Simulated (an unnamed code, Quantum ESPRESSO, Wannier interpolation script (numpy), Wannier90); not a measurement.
# Berry curvature and Hall response of MnPd

How large a transverse current does the Berry curvature of MnPd drive, and how does it follow the filling?

Main program and level: unnamed code; PBE, plane waves, spinors with spin–orbit coupling; Wannier interpolation.

## (1) The structure

It takes space group Pm-3m (No. 221, cubic). Conventional cell: a = 3.110 Å, b = 3.110 Å, c = 3.110 Å, α = 90.00°, β = 90.00°, γ = 90.00°. Nearest to Mn lie 8 Pd at 2.69 Å. Nearest to Pd lie 8 Mn at 2.69 Å. Farther neighbours are not listed.

The cell is taken from the Materials Project. The cell comes from a database of computed structures and need not be a phase that has been made.

## (2) Self-consistent run

Without spin–orbit coupling the anomalous Hall conductivity of a collinear magnet vanishes, so the run uses two-component states. It also sets the energy scale for the windows of the Wannier step. With the coupling on, the direction of the moments lowers the symmetry and decides which components may be finite. A path through the zone is solved too, as a test for the model.

Starting order: parallel moments, majority spin along (0.00, 0.00, 1.00).

Input file input.yaml:

```yaml
crystal:
  lattice:
    - [3.11012508, 0.0, 0.0]
    - [0.0, 3.11012508, 0.0]
    - [0.0, 0.0, 3.11012508]
  atoms:
    - { symbol: Mn, position: [0.0, 0.0, 0.0], spin: 3.5, spin_axis: [0.0, 0.0, 1.0] }
    - { symbol: Pd, position: [0.5, 0.5, 0.5] }
kpoints:
  mp_grid: { grid: [7, 7, 7] }
  band_path:
    path:
      - [0.0, 0.0, 0.0]
      - [0.0, 0.5, 0.0]
      - [0.5, 0.5, 0.0]
      - [0.0, 0.0, 0.0]
      - [0.5, 0.5, 0.5]
      - [0.0, 0.5, 0.0]
    npoints: 15
scf:
  occupations: { method: fermi_dirac, width: 0.05 }
  n_extra_bands: 21
  max_iter: 120
hamiltonian:
  xc: pbe
  pseudopotentials: { kind: nc_fr }
magnetization:
  noncollinear: true
  spin_orbit: true
basis:
  ecutwfc: 1040.0
output:
  write_bands: true
  eigenvalues: true
checkpoint:
  write: ck
accuracy: high
```

Launch:

```console
dft run input.yaml --threads 2 --pin off --max-ram 6144MiB --backend cpu --events-out ev --progress --plain --runs-dir out
```

Numbers of over 12 decimals in the logs are rounded to 6 here.

Log:

```text
Warning: basis.ecutwfc = 1040 eV is below the records' recommended 1306.14654 eV, and the density's cutoff is lower with it unless basis.ecutrho_ratio is high enough to keep the records' density cutoff: compare with a run at a higher cutoff
scf.n_extra_bands = 21 over 33 filled bands (N_el = 33.0): the run solves 54 bands
Engine: dft, aarch64-unknown-linux-gnu
Pseudopotentials: kind: nc_fr
Pseudopotential: Mn, nc_fr, valence charge 15, recommended cutoff 1306.14654 eV (normal), Mn.nc_fr.paw (PseudoDojo's, or run here from an input of PseudoDojo's: the run reads no file of this project's for it)
Pseudopotential: Pd, nc_fr, valence charge 18, recommended cutoff 1115.666836 eV (normal), Pd.nc_fr.paw (PseudoDojo's, or run here from an input of PseudoDojo's: the run reads no file of this project's for it)
Functional definition: PBE
  parameter kappa = 0.804
  parameter beta = 0.066725
  exchange = pbe_x(kappa = kappa, mu = beta*pi^2/3)
  correlation = pbe_c(beta = beta)
Crystal: 2 atoms, lattice volume = 30.084 Å³
Basis set: ecut = 1040 eV, 2301 PW (Γ)
Bands: 54, of which v1, the nominal top of the filled ones, is band 33 counted from 1 (32 counted from 0)
Symmetry: 8 space group operations + 8 with time reversal
Magnetic group: BNS 123.345 (UNI 1005), of the structure as read, at distance tolerance 3.1e-5 Å
k-points: 40 of 343 (time reversal used)
Projection manifold: j_resolved (fully-relativistic pseudo-atomic orbitals)
Non-local potential: Mn, projectors of the file, l = 0: 2, l = 1: 4, l = 2: 4
Non-local potential: Pd, projectors of the file, l = 0: 2, l = 1: 4, l = 2: 4
Initial density: superposition of atomic densities (chi_scale 0.1, normalization cell)
Starting moments: Σ|m| = 3.5 μB on 1 of 2 sites
Initial wavefunctions: pseudopotential atomic-orbital guess
Functional: x = pbe(κ = 0.804, μ = 0.219515), c = pbe(β = 0.066725)
SCF iter   1: F=—  HF=-6656.529753 eV  |F-HF|=—  |Δ(HF+E_count)|=         —  Δρ=4.86e-1  dr2=1.05e2  dr2_m=3.80e0  ethr=3.10e-3  |M|=1.98e0 ∫|m|=1.99e0 μB  |m|>n=0.0e0 m-floor=0.0e0 τ_xc=0.0e0 mc-row=0.0e0  β_m=0.30  ⟨swp⟩=10.8  Hψ=14313  notcnv=0  defer=162
preconditioner: auto → none  [metal: Δε(μ)=0.028 eV  Ē_g=12.516 eV  σ=0.050 eV  W_gap=0.14  n_scr=6 (ndim 8)  ℏωp=27.9 eV  f_vac=0.000  D(μ)=5.10/eV (n_scr^D=80)  sad-step TF]
SCF iter   2: F=—  HF=-6652.126854 eV  |F-HF|=—  |Δ(HF+E_count)|=    4.40e0  Δρ=2.53e-1  dr2=1.76e1  dr2_m=6.87e-1  ethr=3.10e-3  |M|=3.28e0 ∫|m|=3.29e0 μB  |m|>n=0.0e0 m-floor=0.0e0 τ_xc=2.0e-3 mc-row=0.0e0  β_m=1.00  ⟨swp⟩=4.4  Hψ=4849  notcnv=0  defer=427
SCF iter   3: F=—  HF=-6650.179340 eV  |F-HF|=—  |Δ(HF+E_count)|=    1.95e0  Δρ=1.21e-1  dr2=1.21e0  dr2_m=1.00e0  ethr=3.10e-3  |M|=4.19e0 ∫|m|=4.21e0 μB  |m|>n=0.0e0 m-floor=0.0e0 τ_xc=1.7e-3 mc-row=0.0e0  β_m=1.00  ⟨swp⟩=3.0  Hψ=4419  notcnv=0  defer=458
SCF iter   4: F=—  HF=-6650.333348 eV  |F-HF|=—  |Δ(HF+E_count)|=   1.54e-1  Δρ=3.92e-2  dr2=1.45e-1  dr2_m=1.06e-1  ethr=3.10e-3  |M|=4.49e0 ∫|m|=4.54e0 μB  |m|>n=0.0e0 m-floor=0.0e0 τ_xc=2.2e-3 mc-row=0.0e0  β_m=1.00  ⟨swp⟩=2.1  Hψ=2907  notcnv=0  defer=442
SCF iter   5: F=—  HF=-6650.345785 eV  |F-HF|=—  |Δ(HF+E_count)|=   1.24e-2  Δρ=9.11e-3  dr2=9.86e-3  dr2_m=5.73e-3  ethr=4.39e-4  |M|=4.53e0 ∫|m|=4.58e0 μB  |m|>n=0.0e0 m-floor=0.0e0 τ_xc=2.4e-3 mc-row=0.0e0  β_m=0.30  ⟨swp⟩=3.0  Hψ=3205  notcnv=0  defer=442
Mixer restart at iter 5: flushing history
spin-set hold released at iteration 5 (site moments contracting): the magnetisation degrees of freedom join the quasi-Newton model from the next iteration; the mixer history was flushed
SCF iter   6: F=—  HF=-6650.346040 eV  |F-HF|=—  |Δ(HF+E_count)|=   2.55e-4  Δρ=6.82e-3  dr2=4.39e-3  dr2_m=3.21e-3  ethr=2.99e-5  |M|=4.53e0 ∫|m|=4.59e0 μB  |m|>n=0.0e0 m-floor=0.0e0 τ_xc=2.3e-3 mc-row=0.0e0  β_m=0.40  ⟨swp⟩=2.2  Hψ=3486  notcnv=0  defer=440
SCF iter   7: F=—  HF=-6650.347293 eV  |F-HF|=—  |Δ(HF+E_count)|=   1.25e-3  Δρ=5.39e-3  dr2=6.49e-3  dr2_m=2.00e-3  ethr=1.33e-5  |M|=4.53e0 ∫|m|=4.59e0 μB  |m|>n=0.0e0 m-floor=0.0e0 τ_xc=2.2e-3 mc-row=0.0e0  β_m=0.43  ⟨swp⟩=2.1  Hψ=2379  notcnv=0  defer=440
SCF iter   8: F=—  HF=-6650.347373 eV  |F-HF|=—  |Δ(HF+E_count)|=   8.00e-5  Δρ=1.27e-3  dr2=4.37e-4  dr2_m=1.04e-4  ethr=1.33e-5  |M|=4.53e0 ∫|m|=4.59e0 μB  |m|>n=0.0e0 m-floor=0.0e0 τ_xc=2.2e-3 mc-row=0.0e0  β_m=0.40  ⟨swp⟩=2.4  Hψ=2718  notcnv=0  defer=440
SCF iter   9: F=—  HF=-6650.347374 eV  |F-HF|=—  |Δ(HF+E_count)|=   8.28e-7  Δρ=5.23e-4  dr2=1.10e-5  dr2_m=1.89e-5  ethr=1.33e-6  |M|=4.53e0 ∫|m|=4.59e0 μB  |m|>n=0.0e0 m-floor=0.0e0 τ_xc=2.2e-3 mc-row=0.0e0  β_m=0.70  ⟨swp⟩=2.0  Hψ=2485  notcnv=0  defer=440
SCF iter  10: F=—  HF=-6650.347554 eV  |F-HF|=—  |Δ(HF+E_count)|=   1.80e-4  Δρ=8.90e-5  dr2=7.61e-7  dr2_m=4.19e-7  ethr=3.34e-8  |M|=4.53e0 ∫|m|=4.60e0 μB  |m|>n=0.0e0 m-floor=0.0e0 τ_xc=2.3e-3 mc-row=0.0e0  β_m=0.74  ⟨swp⟩=2.5  Hψ=3259  notcnv=0  defer=440
SCF iter  11: F=—  HF=-6650.347554 eV  |F-HF|=—  |Δ(HF+E_count)|=   4.45e-8  Δρ=4.30e-5  dr2=8.15e-8  dr2_m=1.30e-7  ethr=3.03e-10  |M|=4.53e0 ∫|m|=4.60e0 μB  |m|>n=0.0e0 m-floor=0.0e0 τ_xc=2.3e-3 mc-row=0.0e0  β_m=0.87  ⟨swp⟩=14.4  Hψ=13215  notcnv=0
iter 12 met the thresholds in force, and the SCF goes on: an eigenvalue changes by 0.54 meV, over its tolerance of 0.50 meV (output.eigenvalues, Limitations)
SCF iter  12: F=-6650.347554 eV  HF=-6650.347554 eV  |F-HF|=8.48e-9  |Δ(HF+E_count)|=   6.07e-8  Δρ=1.23e-5  dr2=1.63e-8  dr2_m=1.10e-8  ethr=2.47e-10  |M|=4.53e0 ∫|m|=4.60e0 μB  |m|>n=0.0e0 m-floor=0.0e0 τ_xc=2.4e-3 mc-row=0.0e0  β_m=0.89  ⟨swp⟩=2.0  Hψ=3641  notcnv=0
SCF iter  13: F=-6650.347554 eV  HF=-6650.347554 eV  |F-HF|=4.07e-10  |Δ(HF+E_count)|=   2.08e-9  Δρ=1.63e-6  dr2=5.69e-10  dr2_m=2.42e-10  ethr=4.95e-11  |M|=4.53e0 ∫|m|=4.60e0 μB  |m|>n=0.0e0 m-floor=0.0e0 τ_xc=2.4e-3 mc-row=0.0e0  ⟨swp⟩=1.4  Hψ=4757  notcnv=0
SCF 1 converged in 13 iterations: F = -6650.347554 eV  dr2 = 5.69e-10
NSCF: frozen V_eff on 76 k-points
SCF converged after 13 iterations
an eigenvalue changed by more than its tolerance at an iteration that met the thresholds in force, so the SCF went on 1 time: the last check found none over its tolerance
Magnetization: |M| = 4.5306 μB,  M = (+0.0000, -0.0000, +4.5306) μB
Absolute magnetization: 4.5960 μB (∫|m|)
  site 0: m = (-0.0000, +0.0000, +3.9908) μB, |m| = 3.9908 μB  (R = 1.11 Å)
  site 1: m = (-0.0000, -0.0000, +0.3951) μB, |m| = 0.3951 μB  (R = 1.11 Å)
Free energy (F): -6650.347554 eV
Harris-Foulkes:  -6650.347554 eV  (|F-HF|=4.07e-10)
Internal energy: -6650.333455 eV  (E = F + TS)
E sigma→0 (E₀):  -6650.340504 eV
Entropy (-TS):   -0.014099 eV (-7.049 meV/atom)
Fermi energy:    17.468985 eV
--- Per-component energies (eV) ---
  E_band       = -399.545602
  E_kinetic    = 2556.681383
  E_local      = -4843.598666  (includes V_loc(G=0)·N_el)
  E_nonlocal   = -163.965606
  E_hartree    = 1484.929535
  E_xc         = -1075.934046
  E_vxc        = -918.522281  (∫ρ·V_xc dr)
  E_ewald      = -4608.446054
  E_smearing   = -0.014099  (= −TS)
  E_closure    = -0.000000  (closes the sum)
  Σ components = -6650.347554   (vs F -6650.347554, Δ=0.00e0)
--- Band table (eV; the first three rows and the last of 40) ---
  k-point 0: bands = [... 29 lower, 15.4709, 16.3594, 16.4306, 16.4939, 18.6703, 18.6705, 19.7279, 19.7641, ... 17 higher]
  k-point 1: bands = [... 29 lower, 15.5330, 16.0309, 16.1631, 16.3006, 18.4898, 18.7066, 19.3710, 19.4475, ... 17 higher]
  k-point 2: bands = [... 29 lower, 15.3562, 15.4855, 15.7219, 15.9458, 18.0476, 18.5583, 18.7625, 18.8418, ... 17 higher]
  k-point 39: bands = [... 29 lower, 15.6874, 15.7033, 16.3081, 17.0812, 17.1167, 19.9269, 19.9283, 21.6221, ... 17 higher]
```

Elapsed: 78 s, on 2 threads of Arm Neoverse V1, shared host; peak memory 0.71 GiB; 2.5 min of CPU time.

Read from the output:

```yaml
fermi_energy: 17.47 eV
magnetization: 4.531 μB
```

Spin moment about the atom, smooth weight 0.5 Å wide by atom:

| atom | x (μB) | y (μB) | z (μB) | size |
| --- | --- | --- | --- | --- |
| Mn1 | 0.00 | 0.00 | 3.74 | 3.74 |
| Pd2 | 0.00 | 0.00 | 0.42 | 0.42 |

The run ends ferromagnetic, in the typed pattern.

The cutoff lies under the one recommended for these potentials, to save time; total energies need not be converged at it.

## (3) Wannier functions

The dense sums are done on a tight-binding model made from this coarse mesh. The frozen window covers the Fermi energy, where the model has to be best; the outer window reaches high to give the trial orbitals states to project on.

Trial orbitals: Mn 4s, Mn 4p, Mn 3d, Pd 5s, Pd 5p and Pd 4d (36 spinor functions). The windows are counted from the Fermi energy of the run before: outer to 40.8 eV above it, frozen to 3.0 eV.

input.yaml, the sections that differ from step 2:

```yaml
kpoints:
  mp_grid: { grid: [7, 7, 7] }
checkpoint:
  read: ck
  post_process_only: true
output:
  wannier:
    kmesh: [5, 5, 5]
    projections:
      - { species: Mn, l: s, shell: 4 }
      - { species: Mn, l: p, shell: 4 }
      - { species: Mn, l: d, shell: 3 }
      - { species: Pd, l: s, shell: 5 }
      - { species: Pd, l: p, shell: 5 }
      - { species: Pd, l: d, shell: 4 }
    seedname: w
    disentanglement:
      window: [9.13, 58.3]
      frozen_window: [9.13, 20.47]
      conv_tol: 1.0e-07
      mix: 1.0
    minimise: true
    conv_tol: 1.0e-05
    max_iter: 1500
    write_tb: true
    ahc: { kmesh: [15, 15, 15], sigma_tolerance_s_per_cm: 10.0 }
# crystal, scf, hamiltonian, magnetization, basis, accuracy: as in step 2
```

Log:

```text
[...]
Mn: the file doesn't list 4p, so it is added from the neutral free atom
Pd: the file doesn't list 5s, so it is added from the neutral free atom
Pd: the file doesn't list 5p, so it is added from the neutral free atom
[...]
Crystal: 2 atoms, lattice volume = 30.084 Å³
Basis set: ecut = 1040 eV, 2301 PW (Γ)
Bands: 54, of which v1, the nominal top of the filled ones, is band 33 counted from 1 (32 counted from 0)
Symmetry: 8 space group operations + 8 with time reversal
[...]
k-points: 40 of 343 (time reversal used)
Projection manifold: j_resolved (fully-relativistic pseudo-atomic orbitals)
[...]
Stability of the state it starts from, as read at its close in the noncollinear treatment: not read negative (Ritz values of 1 − χ₀K, real part plus size of imaginary part, from 0.69 to 0.91, by the mixing steps under the symmetry group of the SCF that read it, where an eigenvalue check first deferred convergence)
Starting moments: Σ|m| = 3.5 μB on 1 of 2 sites; this step starts from the density that it was given
[...]
NSCF: frozen V_eff on 40 k-points
SCF 1: post-processed at a frozen density
[...]
WARN: eigensolver did not converge (k=0): 4 band(s) unlocked after 20 sweeps at ethr=2.49e-12 eV (storage-precision floor; scheduled 1.00e-12 eV) (lowest unlocked band 50, counted from 0; max residual 9.00e-5 eV among the unlocked bands, 9.00e-5 eV over every band; other slots of this pass that fall short are told together in one closing line; warning suppressed until the next SCF loop or pass starts)
WARN: eigensolver did not converge in 12 slots of this pass, the one above among them; of largest residual over every band (k=20): 2 band(s) unlocked (lowest unlocked band 52, counted from 0; max residual 7.81e-2 eV among the unlocked bands, 7.81e-2 eV over every band); of lowest unlocked band (k=0): band 50
the Wannier pass solved 21 of the 125 points of its mesh, and has the states at the others by symmetry: states obtained by the crystal's operations at points that were solved too leave a residual of 1.00e-12 eV (read by the count's bands and the next), within 8.33e-6 eV
[...]
post-processed at a frozen density (a non-self-consistent diagonalisation pass)
Frozen density: held to its close (this run's Kohn–Sham map moves it by 1.019 times the closing residual that it is held to, a close tighter than 2.5e-8 e/Å³ being held as that figure; up to 4 times is held)
Magnetization: |M| = 4.5306 μB,  M = (+0.0000, -0.0000, +4.5306) μB
Absolute magnetization: 4.5960 μB (∫|m|)
  site 0: m = (-0.0000, -0.0000, +3.9908) μB, |m| = 3.9908 μB  (R = 1.11 Å)
  site 1: m = (+0.0000, -0.0000, +0.3951) μB, |m| = 0.3951 μB  (R = 1.11 Å)
Free energy (F): -6650.347554 eV
[...]
Internal energy: -6650.333455 eV  (E = F + TS)
E sigma→0 (E₀):  -6650.340504 eV
Entropy (-TS):   -0.014099 eV (-7.049 meV/atom)
Fermi energy:    17.468985 eV
[...]
--- Band table (eV; the first three rows and the last of 40) ---
  k-point 0: bands = [... 29 lower, 15.4709, 16.3594, 16.4306, 16.4939, 18.6703, 18.6705, 19.7279, 19.7641, ... 17 higher]
  k-point 1: bands = [... 29 lower, 15.5330, 16.0309, 16.1631, 16.3006, 18.4898, 18.7066, 19.3710, 19.4475, ... 17 higher]
  k-point 2: bands = [... 29 lower, 15.3562, 15.4855, 15.7219, 15.9458, 18.0476, 18.5583, 18.7625, 18.8418, ... 17 higher]
  k-point 39: bands = [... 29 lower, 15.6874, 15.7033, 16.3081, 17.0812, 17.1167, 19.9269, 19.9283, 21.6221, ... 17 higher]
Wannier search: line search 1 of at most 1500: gauge-dependent spread (as the search counts it) 16.1234328 Å², largest recent change 8.0e0 Å² and fall left 1.0e-1 Å² against conv_tol 1.0e-5 Å², 0 stops escaped
```

Wall time 4.4 min (2 threads); peak memory 1.7 GiB.

This step gave:

| Item | Value |
| --- | --- |
| gauge-invariant spread | 25.06 Å² |
| total spread | 30.77 Å² |
| line searches of the spread | 36 |
| subspace iterations | 42 |
| mean miss of frozen states between mesh points | 0.002802 eV |

w.ahc.toml

```text
mesh = [15, 15, 15]
sigma_tolerance_s_per_cm = 10.0
# the errors of sigma are of its sum over the zone: they say nothing of the Wannier model that is summed
dis_n_iter = 42
dis_converged = true
minimise_n_iter = 36
minimise_converged = true
minimise_end = "settled"
b_vectors_match_mmn = true
fermi_source = "both-meshes"

[[fermi]]
fermi_ev = 17.4866
sigma_source = "wannier-interpolation"
sigma_s_per_cm = [-0.2923, 1.3981, -66.6953]

[fermi.scan]
fermi_ev = 17.4866
bz_sum = "stratified"
sigma_s_per_cm = [-0.2923, 1.3981, -66.6953]
sigma_error_s_per_cm = [4.1552, 8.8380, 5.6348]
stratified_sigma_s_per_cm = [-0.2923, 1.3981, -66.6953]
stratified_standard_error_s_per_cm = [4.1552, 8.8380, 5.6348]
near_crossing_error_s_per_cm = 9.8001
filled_states_min_max = [16, 19]
cells_refined = 667

[fermi.scan.terms_ang2]
omega_bar = [0.0000, 0.0000, -0.0001]
d_a = [0.0006, 0.0015, 0.0040]
d_d = [-0.0003, -0.0033, 0.0785]
```

The run warns that some states missed the solver's threshold; the test on the path below shows whether that reached the model.

(Continued in part 2 of 3.)

[Logs and program files are shortened in this print: banners, set-up blocks, solver, clock and traceback lines can be left out without a mark of their own.]

[Logs are printed without paths, hosts, clocks, repeated set-up lines and the standing remarks that a program may print on its own settings, such as how far it seeks lower states.]

[Hosts, paths, dates, database ids (printed as entryN), source tags and the programs' standing remarks are cut or masked in the printed files.]

[Where a cell is said to come from a database of computed structures, the database is the Materials Project.]

[Lattice constants of own cells that a recipe calls measured were typed without a cited source.]

[This study's Quantum ESPRESSO runs used version 7.5.]
